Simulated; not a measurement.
# Quasiparticle gap of Bi2Te2PbS2 (R-3m)

How far does one-shot GW move the HSE06 gap of Bi2Te2PbS2 (R-3m)?

Program: the unnamed code. Level of theory: HSE06, then G0W0 on it, plane waves, PAW. Results are calculated unless marked as measured.

## 1. The structure

Symmetry: R-3m, No. 166, trigonal system. Conventional cell: a = 4.270 Å, b = 4.270 Å, c = 40.413 Å, α = 90.00°, β = 90.00°, γ = 120.00°. Bi has 3 S at 3.02 Å and 3 Te at 3.04 Å nearest. Nearest to Te lie 3 Bi at 3.04 Å. Nearest to Pb lie 6 S at 2.99 Å. Nearest to S lie 3 Pb at 2.99 Å and 3 Bi at 3.02 Å. Farther neighbours and most contacts between anions are not listed.

The cell and positions come from the Crystallography Open Database and are kept as given unless a step says otherwise. Spin-orbit coupling is left out unless a step names it. The default PAW set here is soft_2. Its files were made with PBE.

## 2. HSE06 levels on the mesh and at listed points

HSE06 mixes in a quarter of exact exchange at short range.

This step: DFT, HSE06, plane waves, PAW.

input.yaml reads:

```yaml
crystal:
  lattice:
    - [2.13505, 1.2326716922, 13.4709566667]
    - [-2.13505, 1.2326716922, 13.4709566667]
    - [0.0, -2.4653433845, 13.4709566667]
  atoms:
    - { symbol: Bi, position: [0.58139, 0.58139, 0.58139] }
    - { symbol: Bi, position: [0.41861, 0.41861, 0.41861] }
    - { symbol: Te, position: [0.87066, 0.87066, 0.87066] }
    - { symbol: Te, position: [0.12934, 0.12934, 0.12934] }
    - { symbol: Pb, position: [0.0, 0.0, 0.0] }
    - { symbol: S, position: [0.29134, 0.29134, 0.29134] }
    - { symbol: S, position: [0.70866, 0.70866, 0.70866] }
kpoints:
  mp_grid: { grid: [4, 4, 4] }
  band_path:
    path:
      - [0.0, 0.0, 0.0]
      - [0.5, 0.5, 0.5]
      - [0.82775112, 0.17224888, 0.5]
      - [0.5, -0.17224888, 0.17224888]
      - [0.5, 0.0, 0.0]
      - [0.33612444, -0.33612444, 0.0]
      - [0.66387556, 0.0, 0.33612444]
      - [0.5, 0.0, 0.5]
    npoints: 1
hamiltonian:
  xc: hse06
scf:
  occupations: { method: fixed }
  n_extra_bands: 6
output:
  eigenvalues: true
```

Run with:

```console
$ dft run input.yaml --threads 3 --pin off --max-ram 64512MiB --backend cuda --events-out ev --progress --plain --runs-dir out --devices 1 --max-vram 24GiB  # rebuilt from the run's record
```

Numbers of over 12 decimals in the logs are rounded to 6 here.

The log of the run:

```text
basis.fft_grid_basis auto: the FFT boxes are laid along the combinations [[1, 0, -1], [0, 1, -1], [0, 0, 1]] of the cell's own vectors, 4.270, 4.270 and 13.695 Å long. The dense box has 30×30×96 points. Along the cell's own vectors, as sized, it would have 96×96×96, 10.24 times as many. Of the 12 symmetry operations that the crystal satisfies within crystal.symmetry.tolerance (time reversal apart; of a slab, those th [...]
scf.n_extra_bands = 6 over 44 filled bands (N_el = 88.0): the run solves 50 bands
GPUs: using 1 of 1 available (devices: 1).
Engine: dft, x86_64-unknown-linux-gnu
Pseudopotentials: kind: paw
Pseudopotential: Bi, paw, valence charge 15, recommended cutoff 420 eV (normal), Bi.paw
Pseudopotential: Te, paw, valence charge 16, recommended cutoff 420 eV (normal), Te.paw
Pseudopotential: Pb, paw, valence charge 14, recommended cutoff 420 eV (normal), Pb.paw
Pseudopotential: S, paw, valence charge 6, recommended cutoff 420 eV (normal), S.paw
Functional definition: HSE06
  parameter a = 0.25
  parameter omega = 0.11/bohr
  exchange = pbe_x - a*pbe_x_sr(omega) + a*exact_x_sr(omega)
  correlation = pbe_c
davidson cushion auto → on  (no smearing: the cushion is to keep the highest requested band from converging to the state above it; pin scf.eigensolver.cushion to override)
device memory: the entry about to start is reckoned to put 3.4 GiB on a device that reports 61.3 GiB free (of which the cap on the GPU budget leaves the run 24.0 GiB)
GPU FFT provider: cuFFT
GPU libraries: cuBLAS 13.8.2, cuFFT 12.4.0, cuSOLVER 12.3.4
Crystal: 7 atoms, lattice volume = 212.718 Å³
Basis set: ecut = 420 eV, 4143 PW (Γ), FFT grids on a1−a3, a2−a3, a3
Bands: 50, of which v1, the nominal top of the filled ones, is band 44 counted from 1 (43 counted from 0)
Symmetry: 12 space group operations
Space group: R-3m (ITA 166), of the structure as read, at distance tolerance 6.0e-5 Å
k-points: 13 of 64
Non-local potential: Bi, projectors of the file, l = 0: 2, l = 1: 2, l = 2: 2, l = 3: 2
Non-local potential: Te, projectors of the file, l = 0: 2, l = 1: 2, l = 2: 2, l = 3: 2
Non-local potential: Pb, projectors of the file, l = 0: 2, l = 1: 2, l = 2: 2, l = 3: 2
Non-local potential: S, projectors of the file, l = 0: 2, l = 1: 2, l = 2: 2
PAW form: soft (Blöchl's): semilocal exchange-correlation on the pseudo side does not see the compensation charge
PAW frozen core: Bi, regenerated for the run's functional, and the local potential with it (the file was generated under x = pbe(κ = 0.804, μ = 0.219515), c = pbe(β = 0.066725))
PAW frozen core: Te, regenerated for the run's functional, and the local potential with it (the file was generated under x = pbe(κ = 0.804, μ = 0.219515), c = pbe(β = 0.066725))
PAW frozen core: Pb, regenerated for the run's functional, and the local potential with it (the file was generated under x = pbe(κ = 0.804, μ = 0.219515), c = pbe(β = 0.066725))
PAW frozen core: S, regenerated for the run's functional, and the local potential with it (the file was generated under x = pbe(κ = 0.804, μ = 0.219515), c = pbe(β = 0.066725))
PAW one-centre angular grid: Bi, 590 points (default); XC on 64 Gauss nodes
PAW one-centre angular grid: Te, 590 points (default); XC on 64 Gauss nodes
PAW one-centre angular grid: Pb, 590 points (default); XC on 64 Gauss nodes
PAW one-centre angular grid: S, 110 points (default); XC on 64 Gauss nodes
Initial density: superposition of atomic densities (neutral atoms: chi_scale 0, normalization atom), corrected by the library's trained network
Initial wavefunctions: pseudopotential atomic-orbital guess
GPU buffer pool allocated for 86400 grid points (all kernels)
GPU transforms: local potential and band sums: pruned to the plane-wave sphere, on 30×30×96
Functional: x = pbe(κ = 0.804, μ = 0.219515), c = pbe(β = 0.066725), warm-up for x = pbe(κ = 0.804, μ = 0.219515) + 0.25 (exact − pbe) at short range (hse, ω = 0.207870 Å⁻¹), c = pbe(β = 0.066725); HSE06 as pw.x's `hse` composes it (authors' and Libxc's form: `xc: wpbeh`)
SCF iter   1: F=—  HF=-52466.092571 eV  |F-HF|=—  |Δ(HF+E_count)|=         —  Δρ=1.02e-3  dr2=3.17e-3  ethr=1.77e-3  ⟨swp⟩=7.2  Hψ=2725  notcnv=0
preconditioner: auto → none  [insulator: Δε(μ)=0.335 eV  Ē_g=10.102 eV  n_scr=52 (ndim 8)  ℏωp=17.6 eV  f_vac=0.012]
SCF iter   2: F=—  HF=-52466.099795 eV  |F-HF|=—  |Δ(HF+E_count)|=   7.22e-3  Δρ=1.03e-3  dr2=2.90e-2  ethr=3.60e-6  ⟨swp⟩=7.2  Hψ=2745  notcnv=0  defer=4
SCF iter   3: F=—  HF=-52466.098538 eV  |F-HF|=—  |Δ(HF+E_count)|=   1.26e-3  Δρ=6.98e-4  dr2=1.37e-2  ethr=3.60e-6  ⟨swp⟩=5.1  Hψ=1743  notcnv=0
SCF iter   4: F=—  HF=-52466.097725 eV  |F-HF|=—  |Δ(HF+E_count)|=   8.13e-4  Δρ=3.78e-4  dr2=2.40e-3  ethr=3.60e-6  ⟨swp⟩=2.9  Hψ=1469  notcnv=0
iter 5 solved again at ethr=1.15e-7 eV; its pass at ethr=2.73e-6 eV (dr2=1.02e-4 eV) is discarded
SCF iter   5: F=—  HF=-52466.097687 eV  |F-HF|=—  |Δ(HF+E_count)|=   3.82e-5  Δρ=1.17e-4  dr2=9.60e-5  ethr=1.15e-7  ⟨swp⟩=4.8  Hψ=3070  notcnv=0  defer=21
SCF iter   6: F=-52466.097710 eV  HF=-52466.097707 eV  |F-HF|=2.27e-6  |Δ(HF+E_count)|=   2.01e-5  Δρ=3.19e-5  dr2=1.67e-6  ethr=1.09e-7  ⟨swp⟩=3.0  Hψ=1477  notcnv=0
SCF 1 stopped early in 6 iterations: F = -52466.097710 eV  dr2 = 1.67e-6
  greatest PAW one-centre occupation: 0.998 electrons in one spin orbital (limit 2), on the Te atom at site 3 (counted from 0), in its partial waves of l = 2
device memory: the entry about to start is reckoned to put 4.3 GiB (of the 4.4 GiB reckoned in all, the device holds 0.1 GiB already) on a device that reports 64.8 GiB free (of which the cap on the GPU budget leaves the run 23.9 GiB)
GPU FFT provider: cuFFT
GPU libraries: cuBLAS 13.8.2, cuFFT 12.4.0, cuSOLVER 12.3.4
Initial density: handed on by an earlier stage of this run
Initial wavefunctions: those handed on with the density
GPU buffer pool allocated for 86400 grid points (all kernels)
GPU transforms: local potential and band sums: pruned to the plane-wave sphere, on 30×30×96
Functional: x = pbe(κ = 0.804, μ = 0.219515) + 0.25 (exact − pbe) at short range (hse, ω = 0.207870 Å⁻¹), c = pbe(β = 0.066725); HSE06 as pw.x's `hse` composes it (authors' and Libxc's form: `xc: wpbeh`)
Exchange kernel: α = 0.2500, screened, ω = 0.2079 Å⁻¹, Wigner–Seitz truncation, v(0) = 1040.2725 eV·Å³, q-mesh 4×4×4, nearest image of the exchange supercell L = 17.08 Å, pair-density grid 25×25×96, without the augmentation charges, whose exchange is taken in its separable form by FFT convolution over the k-point mesh (the finest that the files' search goes to), smooth part of the exact exchange by density-matrix convolution in up to 8.93 GiB of GPU memory as planned if the GPU has room (build and FFT work areas not counted)
Frozen-core exchange: fock
SCF iter   1: F=—  HF=-52486.932889 eV  |F-HF|=—  |Δ(HF+E_count)|=         —  Δρ=4.75e-3  dr2=5.58e-2  ethr=1.90e-8  ⟨swp⟩=11.0  Hψ=4690  notcnv=0
preconditioner: auto → none  [insulator: Δε(μ)=0.712 eV  Ē_g=8.853 eV  n_scr=52 (ndim 8)  ℏωp=15.7 eV  f_vac=0.012]
SCF iter   2: F=—  HF=-52486.935123 eV  |F-HF|=—  |Δ(HF+E_count)|=   2.23e-3  Δρ=2.69e-3  dr2=1.61e-1  ethr=1.90e-8  ⟨swp⟩=8.1  Hψ=3712  notcnv=0  recentre
SCF iter   3: F=—  HF=-52486.929937 eV  |F-HF|=—  |Δ(HF+E_count)|=   5.19e-3  Δρ=2.95e-3  dr2=1.04e-1  ethr=1.90e-8  ⟨swp⟩=8.3  Hψ=3765  notcnv=0
SCF iter   4: F=—  HF=-52486.918324 eV  |F-HF|=—  |Δ(HF+E_count)|=   1.16e-2  Δρ=8.34e-4  dr2=3.69e-3  ethr=1.90e-8  ⟨swp⟩=7.9  Hψ=3415  notcnv=0
SCF iter   5: F=—  HF=-52486.937962 eV  |F-HF|=—  |Δ(HF+E_count)|=   1.96e-2  Δρ=7.64e-4  dr2=1.31e-3  ethr=1.90e-8  ⟨swp⟩=7.2  Hψ=3220  notcnv=0  defer=6
SCF iter   6: F=—  HF=-52486.937631 eV  |F-HF|=—  |Δ(HF+E_count)|=   3.31e-4  Δρ=2.00e-4  dr2=1.43e-4  ethr=1.90e-8  ⟨swp⟩=5.0  Hψ=2487  notcnv=0
SCF iter   7: F=—  HF=-52486.938153 eV  |F-HF|=—  |Δ(HF+E_count)|=   5.22e-4  Δρ=1.64e-4  dr2=1.07e-4  ethr=1.90e-8  ⟨swp⟩=4.5  Hψ=2604  notcnv=0
SCF iter   8: F=-52486.938130 eV  HF=-52486.938130 eV  |F-HF|=4.68e-7  |Δ(HF+E_count)|=   2.27e-5  Δρ=3.69e-5  dr2=6.85e-6  ethr=1.90e-8  ⟨swp⟩=4.0  Hψ=1853  notcnv=0
SCF 2 stopped early in 8 iterations: F = -52486.938130 eV  dr2 = 6.85e-6
hybrid outer 1: dexx = +2.293e-2 eV, tail = 1.57e-4 eV
GPU FFT provider: cuFFT
GPU libraries: cuBLAS 13.8.2, cuFFT 12.4.0, cuSOLVER 12.3.4
GPU buffer pool allocated for 86400 grid points (all kernels)
GPU transforms: local potential and band sums: pruned to the plane-wave sphere, on 30×30×96
Exchange kernel: α = 0.2500, screened, ω = 0.2079 Å⁻¹, Wigner–Seitz truncation, v(0) = 1040.2725 eV·Å³, q-mesh 4×4×4, nearest image of the exchange supercell L = 17.08 Å, pair-density grid 25×25×96, without the augmentation charges, whose exchange is taken in its separable form by FFT convolution over the k-point mesh (the finest that the files' search goes to), smooth part of the exact exchange by density-matrix convolution in up to 8.93 GiB of GPU memory as planned if the GPU has room (build and FFT work areas not counted)
Frozen-core exchange: fock
SCF iter   1: F=—  HF=-52486.937520 eV  |F-HF|=—  |Δ(HF+E_count)|=         —  Δρ=2.85e-5  dr2=5.14e-6  ethr=8.91e-7  ⟨swp⟩=2.1  Hψ=1431  notcnv=0
preconditioner: auto → none  [insulator: Δε(μ)=0.732 eV  Ē_g=8.849 eV  n_scr=52 (ndim 8)  ℏωp=15.7 eV  f_vac=0.013]
iter 2 solved again at ethr=2.50e-10 eV; its pass at ethr=5.67e-9 eV (dr2=2.20e-7 eV) is discarded
SCF iter   2: F=—  HF=-52486.937522 eV  |F-HF|=—  |Δ(HF+E_count)|=   2.25e-6  Δρ=1.24e-5  dr2=3.80e-7  ethr=2.50e-10  ⟨swp⟩=3.1  Hψ=3776  notcnv=0
SCF iter   3: F=—  HF=-52486.937523 eV  |F-HF|=—  |Δ(HF+E_count)|=   9.98e-7  Δρ=6.68e-6  dr2=1.03e-7  ethr=2.50e-10  ⟨swp⟩=4.9  Hψ=2137  notcnv=0  defer=2
SCF iter   4: F=-52486.937523 eV  HF=-52486.937523 eV  |F-HF|=9.24e-10  |Δ(HF+E_count)|=   9.26e-9  Δρ=2.48e-6  dr2=7.74e-9  ethr=1.04e-10  ⟨swp⟩=3.0  Hψ=1544  notcnv=0
SCF 3 converged in 4 iterations: F = -52486.937523 eV  dr2 = 7.74e-9
hybrid outer 2: dexx = +1.072e-6 eV, tail = 4.17e-8 eV, Δε = 2.02e-3 eV (about 6.45e-5 eV left of the loop's levels)
device memory: the entry about to start is reckoned to put 1.3 GiB on a device that reports 59.2 GiB free (of which the cap on the GPU budget leaves the run 24.0 GiB)
NSCF: frozen V_eff on 8 k-points
hybrid SCF converged: 2 outer / 12 inner (+6 warm-up), last move |dexx| = 1.07e-6 eV, tail = 4.17e-8 eV
Stability not checked: this state was not tested for a lower state beside it, because the functional holds exact exchange (a hybrid, or Hartree-Fock), whose exchange loop this test does not read (fock_operator; see scf.lower_state_search)
Free energy (F): -52486.937523 eV
Frozen-core exchange: fock
Harris-Foulkes:  -52486.937523 eV  (|F-HF|=9.24e-10)
Internal energy: -52486.937523 eV  (E = F + TS)
E sigma→0 (E₀):  -52486.937523 eV
Fermi energy:    8.092084 eV
--- Per-component energies (eV) ---
  E_band       = -983.009754
  E_kinetic    = 1456.354014
  E_local      = -7283.140237  (includes V_loc(G=0)·N_el)
  E_nonlocal   = 910.143969
  E_hartree    = 3285.856350
  E_xc         = -775.424814
  E_vxc        = -644.342223  (∫ρ·V_xc dr)
  E_exx        = -213.494296  (= α·E_x^exact, valence–valence)
  E_paw        = -42255.393514  (= ΣΔE_a)
  E_vpaw       = -1566.748153  (= ΣTr[D̂ρ^β])
  E_aug_tail   = -0.001194  (compensation charges beyond the density's cutoff)
  E_ewald      = -7611.923501
  E_core_change = 0.085700  (= ΣΔE_core)
  E_smearing   = -0.000000  (= −TS)
  E_closure    = 0.000000  (closes the sum)
  Σ components = -52486.937523   (vs F -52486.937523, Δ=0.00e0)
--- Band table (eV; the first three rows and the last of 13) ---
  k-point 0: bands = [... 40 lower, 7.0562, 7.0562, 7.1702, 7.6967, 9.2525, 9.8118, 10.1096, 10.1096, ... 2 higher]
  k-point 1: bands = [... 40 lower, 6.4976, 6.7241, 7.1221, 7.4715, 9.8203, 10.1768, 10.5549, 11.1567, ... 2 higher]
  k-point 2: bands = [... 40 lower, 6.2834, 6.3410, 6.5543, 7.1933, 9.8516, 10.3819, 10.6147, 10.9216, ... 2 higher]
  k-point 12: bands = [... 40 lower, 6.8636, 7.1076, 7.1076, 8.0921, 8.8240, 9.8786, 9.8786, 10.0726, ... 2 higher]
```

The job ended after 76 s (1 × NVIDIA H100 80GB HBM3 (shared by 3 runs) with 3 threads of AMD EPYC 7R13 (Zen 3), shared host; peak memory 2.1 GiB; 2.2 min of CPU time).

Numbers from this step:

| Property | Result |
| --- | --- |
| gap | 0.7319 eV |
| valence top at | T |
| conduction bottom at | T |
| least direct gap | 0.7319 eV |
| exact-exchange fraction | 0.25 |

Over mesh and listed points the gap is 0.732 eV, direct, at k = (0.500, 0.500, 0.500).

[end of part 1 of 2]

[Paths, hosts, dates, memory and timing lines, banners, echoed tables and standing remarks are left out of the program output.]

[Logs are printed without paths, hosts, clocks, repeated set-up lines and the standing remarks that a program may print on its own settings, such as how far it seeks lower states.]

[Runs of the session that timed out or met a known fault of the program may be left out.]

[Cells called generated may have been cut or substituted from an entry of the Crystallography Open Database or the Materials Project.]

[Hosts, paths, dates, database ids (printed as entryN), source tags and the programs' standing remarks are cut or masked in the printed files.]

[Where an RPA ε∞ is given, it is that of the G0W0 mesh and is not shown converged in it. Names of k-points follow the symmetry that the program found, which can be lower than the space group named. Band edges on a path are those of the sampled points; other points can move an edge, and change direct to indirect where valleys lie close.]

[Hybrid gaps are those of their k-mesh and are not shown converged in it.]
